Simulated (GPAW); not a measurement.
# PRu: which magnetic order is lowest, part 2 of 2

Aim: find out whether PRu carries moments, and which collinear order costs least.

GPAW 26.7.0; PBE; plane waves with GPAW's PAW setups, scalar-relativistic.

So far. Step 2 (Run 1 (ferro ++++)): After 21 cycles the seed has died away: no moment is left.

## 3. Order 2, typed as antiferro +-+-

Reversing part of the moments tests the sign of the couplings between them.

order2.py reads:

```python
import json
import numpy as np
from ase import Atoms
from ase.parallel import paropen, parprint
from gpaw import GPAW

atoms = Atoms(['P', 'P', 'P', 'P', 'Ru', 'Ru', 'Ru', 'Ru'],
    cell=[[5.53338699, 0.0, 0.0],
         [0.0, 3.18493435, 0.0],
         [0.0, 0.0, 6.13126279]],
    scaled_positions=[[0.68971157, 0.25, 0.06585528],
         [0.31028843, 0.75, 0.93414472],
         [0.18971157, 0.25, 0.43414472],
         [0.81028843, 0.75, 0.56585528],
         [0.48605919, 0.25, 0.70712388],
         [0.51394081, 0.75, 0.29287612],
         [0.98605919, 0.25, 0.79287612],
         [0.01394081, 0.75, 0.20712388]],
    pbc=True,
    magmoms=[0.0, 0.0, 0.0, 0.0, 1.5, -1.5, 1.5, -1.5])
atoms.calc = GPAW(mode={'name': 'pw', 'ecut': 550},
    xc='PBE',
    kpts={'size': (6, 10, 6), 'gamma': True},
    occupations={'name': 'fermi-dirac', 'width': 0.05},
    convergence={'density': 1e-05, 'energy': 1e-05},
    maxiter=200,
    symmetry={'tolerance': 1e-4},
    txt='order2.txt')
e = atoms.get_potential_energy(force_consistent=True)
res = {'free_energy': e, 'energy_sigma0': atoms.get_potential_energy(), 'fermi_energy': atoms.calc.get_fermi_level()}
res['moments'] = atoms.get_magnetic_moments().tolist()
res['total'] = atoms.get_magnetic_moment()
parprint('site moments (muB):', np.round(res['moments'], 3))
parprint(f"total moment: {res['total']:.3f} muB")
parprint(f'free energy: {e:.6f} eV')
atoms.calc.write('order2.gpw')
with paropen('results.json', 'w') as f:
    json.dump(res, f)
```

The run is started by

```
$ OMP_NUM_THREADS=1 mpirun -n 4 gpaw python order2.py > order2.log
```

Numbers of over 12 decimals in the logs are rounded to 6 here.

The log of the run:

```text
site moments (muB): [-0.003  0.003 -0.003  0.003  0.132 -0.132  0.132 -0.132]
total moment: -0.000 muB
free energy: -63.679606 eV

--- order2.txt ---
Input parameters:
  mode=PW(ecut=550),
  convergence={'density': 1e-05, 'energy': 1e-05},
  kpts=MonkhorstPack(size=(6, 10, 6), gamma=True),
  maxiter=200,
  occupations=Occupations(name='fermi-dirac', width=0.05),
  symmetry=Symmetry(tolerance=0.0001),
  xc=XC(name='PBE')

Diagonalizing LCAO Hamiltonian
Converting LCAO to pw mode
   .-------------.
  /|   P         |
 * |             |
 | |           Ru|
 | |    Ru    P  |
 | |             |
 | |P     Ru     |
 | Ru            |
 | .-------------.
 |/        P    /
 *-------------*

Atoms  # Å, Bohr magnetons
|   | symbol |        x |        y |        z |    initial magnetic moments |
|---|--------|----------|----------|----------|-----------------------------|
| 0 |      P | 3.816441 | 0.796234 | 0.403776 | ( 0.0000,  0.0000,  0.0000) |
| 1 |      P | 1.716946 | 2.388701 | 5.727487 | ( 0.0000,  0.0000,  0.0000) |
| 2 |      P | 1.049748 | 0.796234 | 2.661855 | ( 0.0000,  0.0000,  0.0000) |
| 3 |      P | 4.483639 | 2.388701 | 3.469407 | ( 0.0000,  0.0000,  0.0000) |
| 4 |     Ru | 2.689554 | 0.796234 | 4.335562 | ( 0.0000,  0.0000,  1.5000) |
| 5 |     Ru | 2.843833 | 2.388701 | 1.795700 | ( 0.0000,  0.0000, -1.5000) |
| 6 |     Ru | 5.456247 | 0.796234 | 4.861332 | ( 0.0000,  0.0000,  1.5000) |
| 7 |     Ru | 0.077140 | 2.388701 | 1.269931 | ( 0.0000,  0.0000, -1.5000) |

Unit cell  # Å
| periodic |        x |        y |        z |  lengths |    angles |
|----------|----------|----------|----------|----------|-----------|
|      yes | 5.533387 | 0.000000 | 0.000000 | 5.533387 | 90.000000 |
|      yes | 0.000000 | 3.184934 | 0.000000 | 3.184934 | 90.000000 |
|      yes | 0.000000 | 0.000000 | 6.131263 | 6.131263 | 90.000000 |

Number of symmetries: 1

BZ-sampling:
  Number of BZ points: 360
  Number of IBZ points: 184

  Monkhorst-Pack size: [6, 10, 6]
  Monkhorst-Pack shift: [0.083333, 0.05, 0.083333]

Plane wave coefficients: 3204
Cutoff: 550.0 eV

Spin-components: 2 (collinear spins)
Bands:           55
Projectors:      44
Spin-degeneracy: 1
Datatype:        complex128

Parallelization:
  kpt:    4
  domain: 1
  band:   1

Density:
  Valence electrons: 84.0
  Components: 2
  Grid points: [30 18 35]
  Charge: 0.0  # |e|

Potential:
  Grid points: [30 18 35]

[... setups left out ...]
Reference energy: -530192.154566  # eV

eigensolver:
  PPCG
  Converge bands: occupied
  niter=2

density mixing:
  MSR1-Mixer
  Pratt-step length: 0.05
  Maximum mixing coefficient: 0.75
  Old densities: 10
  SVD Regularization: 0.005
  Good broyden scale: 1.0
  Trust region scale: 1.0
  Backstep threshold: 4.0
  History deletion threshold: 6.0
  Fourier metric: weight=20.0, sigma=0.015

occupation numbers:
  Fermi-Dirac:
    width: 0.0500  # eV

poisson solver:
  ecut: 4400.0  # eV

xc functional:
  name: PBE with 2 nearest neighbor stencil

convergence criteria:
- Maximum integral of absolute [dens]ity change: 1e-05 electrons / valence electron
- Maximum [total energy] change in last 3 cyles: 1e-05 eV / valence electron
- Maximum integral of absolute [eigenst]ate change: 4e-08 eV^2 / valence electron
maximum number of iterations: 200

SCF iterations
|iter     |      energy | eigst |  dens |  magmom |
|---------|-------------|-------|-------|---------|
|iter:   1|       0s |  -64.216798 | +0.30 |       |  +0.0000|
|iter:   2|      30s |  -63.981388 | -1.13 | -0.99 |  -0.0000|
|iter:   3|      61s |  -63.474715 | -1.36 | -1.04 |  -0.0000|
|iter:   4|      93s |  -63.609492 | -2.41 | -1.31 |  -0.0000|
|iter:   5|     124s |  -63.668427 | -2.78 | -1.69 |  +0.0000|
|iter:   6|     157s |  -63.664855 | -3.05 | -2.02 |  -0.0000|
|iter:   7|     190s |  -63.664802 | -3.55 | -2.13 |  -0.0000|
|iter:   8|     223s |  -63.665511c| -3.74 | -2.64 |  -0.0000|
|iter:   9|     256s |  -63.664715c| -4.12 | -2.74 |  +0.0000|
|iter:  10|     287s |  -63.664484 | -4.85 | -3.04 |  -0.0000|
|iter:  11|     318s |  -63.664123c| -5.14 | -3.36 |  +0.0000|
|iter:  12|     349s |  -63.663764c| -5.50 | -3.70 |  -0.0000|
|iter:  13|     381s |  -63.663617c| -6.36 | -4.05 |  +0.0000|
|iter:  14|     412s |  -63.663589c| -7.15 | -4.40 |  -0.0000|
|iter:  15|     443s |  -63.663571c| -7.42c| -4.14 |  +0.0000|
|iter:  16|     457s |  -63.663558c| -7.77c| -4.74 |  -0.0000|
|iter:  17|     471s |  -63.663558c| -8.02c| -5.13c|  -0.0000|

Converged in 17 steps
Energy contributions relative to reference atoms: (reference = -530192.154566)

Energy contributions:
  Kinetic:          27.870914
  Coulomb:         -32.829538
  Zero:             -1.164293
  External:          0.000000
  Xc:              -57.524593
  Entropy:          -0.032097
  Spinorbit:         0.000000
  ----------------------------
  Free energy:     -63.679606
  Extrapolated:    -63.663558

dipole moment: (-0.000008, 0.000007, 0.000005)  # |e|*Ang

Total magnetic moment: (0.000000, 0.000000, -0.000001)

Local magnetic moments
|        x |        y |         z |
|----------|----------|-----------|
| 0.000000 | 0.000000 | -0.002636 |  # P    0
| 0.000000 | 0.000000 |  0.002636 |  # P    1
| 0.000000 | 0.000000 | -0.002636 |  # P    2
| 0.000000 | 0.000000 |  0.002636 |  # P    3
| 0.000000 | 0.000000 |  0.132196 |  # Ru   4
| 0.000000 | 0.000000 | -0.132198 |  # Ru   5
| 0.000000 | 0.000000 |  0.132199 |  # Ru   6
| 0.000000 | 0.000000 | -0.132199 |  # Ru   7

Fermi level: 12.135
Eigenvalues  # (at kpt = [0.000, 0.000, 0.000])
| band index |      eig [eV] | occ [0-1] |      eig [eV] | occ [0-1] |
|------------|---------------|-----------|---------------|-----------|
|          0 |       -60.696 |     1.000 |       -60.696 |     1.000 |
|        ... |               |           |               |           |
|         35 |         9.734 |     1.000 |         9.734 |     1.000 |
|         36 |        10.201 |     1.000 |        10.201 |     1.000 |
|         37 |        10.523 |     1.000 |        10.523 |     1.000 |
|         38 |        10.931 |     1.000 |        10.931 |     1.000 |
|         39 |        11.184 |     1.000 |        11.184 |     1.000 |
|         40 |        11.464 |     1.000 |        11.464 |     1.000 |
|         41 |        11.673 |     1.000 |        11.673 |     1.000 |
|         42 |        11.740 |     1.000 |        11.740 |     1.000 |
|         43 |        13.007 |     0.000 |        13.007 |     0.000 |
|         44 |        13.753 |     0.000 |        13.753 |     0.000 |
|         45 |        14.261 |     0.000 |        14.261 |     0.000 |
|         46 |        14.374 |     0.000 |        14.374 |     0.000 |
|         47 |        14.685 |     0.000 |        14.685 |     0.000 |
|         48 |        14.781 |     0.000 |        14.781 |     0.000 |
|         49 |        16.083 |     0.000 |        16.083 |     0.000 |
|         50 |        17.328 |     0.000 |        17.328 |     0.000 |
|        ... |               |           |               |           |
|         54 |        19.048 |     0.000 |        19.048 |     0.000 |

No gap
No difference between direct/indirect transitions
```

The job ended after 8.6 min (4 MPI ranks of Arm Neoverse V1, shared host; peak memory 2 GiB).

Spin moment in the augmentation sphere by atom:

| atom | spin moment in the augmentation sphere (μB) |
| --- | --- |
| P1 | -0.003 |
| P2 | 0.003 |
| P3 | -0.003 |
| P4 | 0.003 |
| Ru5 | 0.132 |
| Ru6 | -0.132 |
| Ru7 | 0.132 |
| Ru8 | -0.132 |

This step gave:

```yaml
magnetization: 0 μB
final_state: weakly magnetic
```

It lies 0.526 meV a seeded atom under the first start.

## 4. Order 3, typed as no spin polarisation

This run holds no moments, which gives a state to set the others against.

nospin.py is the script of step 3 with these lines changed:

```diff
@@ -18,4 +18,3 @@
          [0.01394081, 0.75, 0.20712388]],
-    pbc=True,
-    magmoms=[0.0, 0.0, 0.0, 0.0, 1.5, -1.5, 1.5, -1.5])
+    pbc=True)
 atoms.calc = GPAW(mode={'name': 'pw', 'ecut': 550},
@@ -27,11 +26,7 @@
     symmetry={'tolerance': 1e-4},
-    txt='order2.txt')
+    txt='nospin.txt')
 e = atoms.get_potential_energy(force_consistent=True)
 res = {'free_energy': e, 'energy_sigma0': atoms.get_potential_energy(), 'fermi_energy': atoms.calc.get_fermi_level()}
-res['moments'] = atoms.get_magnetic_moments().tolist()
-res['total'] = atoms.get_magnetic_moment()
-parprint('site moments (muB):', np.round(res['moments'], 3))
-parprint(f"total moment: {res['total']:.3f} muB")
 parprint(f'free energy: {e:.6f} eV')
-atoms.calc.write('order2.gpw')
+atoms.calc.write('nospin.gpw')
 with paropen('results.json', 'w') as f:
```

The run is started by

```
$ OMP_NUM_THREADS=1 mpirun -n 4 gpaw python nospin.py > nospin.log
```

The log of the run:

```text
free energy: -63.677504 eV

--- nospin.txt ---
Input parameters:
  mode=PW(ecut=550),
  convergence={'density': 1e-05, 'energy': 1e-05},
  kpts=MonkhorstPack(size=(6, 10, 6), gamma=True),
  maxiter=200,
  occupations=Occupations(name='fermi-dirac', width=0.05),
  symmetry=Symmetry(tolerance=0.0001),
  xc=XC(name='PBE')

Diagonalizing LCAO Hamiltonian
Converting LCAO to pw mode
   .-------------.
  /|   P         |
[...]
|        ... |               |           |
|         35 |         9.722 |     2.000 |
|         36 |        10.201 |     2.000 |
|         37 |        10.523 |     2.000 |
|         38 |        10.931 |     2.000 |
[...]
|         48 |        14.781 |     0.000 |
|         49 |        16.084 |     0.000 |
|         50 |        17.327 |     0.000 |
|        ... |               |           |
|         54 |        19.047 |     0.000 |

No gap
No difference between direct/indirect transitions

[key lines of the parts left out:]
Free energy:     -63.677504
Converged in 13 steps
dipole moment: (0.000010, 0.000006, 0.000011)  # |e|*Ang
Fermi level: 12.147
```

Run time: 3.5 min. Hardware: 4 MPI ranks; peak memory 1.4 GiB; 14 min of CPU time.

This step gave:

| Quantity | Value |
| --- | --- |
| final state | non-magnetic (no spin polarisation) |

It ends in the same state without moments as the first start; the 8.2e-5 meV between them is numerical noise.

## 5. The states side by side

These are free energies at a smearing of 0.05 eV, so its entropy term is in the differences. They are divided by the number of seeded atoms, so that cells of unlike size compare.

Orders:

| start | final state | typed order kept | energy over the lowest (meV a seeded atom) | largest site moment (μB) | net moment (μB a primitive cell) | mesh matched | CPU time (s) |
| --- | --- | --- | --- | --- | --- | --- | --- |
| ferro ++++ | non-magnetic | no | 0.5257 | 0.003074 | 0.01176 | yes | 2756 |
| antiferro +-+- | weakly magnetic | yes | 0 | 0.1322 | 0 | yes | 2073 |
| no spin polarisation | non-magnetic | - | 0.5256 | 0 | 0 | yes | 835.1 |

## 6. Results

| Item | Value |
| --- | --- |
| lowest state found | weakly magnetic (typed antiferro +-+-) |
| largest site moment | 0.132 μB |
| next state | non-magnetic, 0.526 meV a seeded atom higher |
| energy gained by spin polarisation | 0.526 meV a seeded atom |

**Reading.** The lowest state found is weakly magnetic, reached from the start antiferro +-+-, with moments up to 0.132 μB. The two lowest states lie so close that the mesh, the functional or spin–orbit coupling could swap them. Spin polarisation gains little. 1 start left the typed pattern (a sign turned or a seeded moment died), so such an energy belongs to the state reached, not the one typed. This is the lowest of 3 finished starts, no proof of the ground state.

[Logs and program files are shortened in this print: banners, set-up blocks, solver, clock and traceback lines can be left out without a mark of their own.]

[Logs are printed without paths, hosts, clocks, repeated set-up lines and the standing remarks that a program may print on its own settings, such as how far it seeks lower states.]

[Hosts, paths, dates, database ids (printed as entryN), source tags and the programs' standing remarks are cut or masked in the printed files.]

[Where a cell is said to come from a database of computed structures, the database is the Materials Project.]
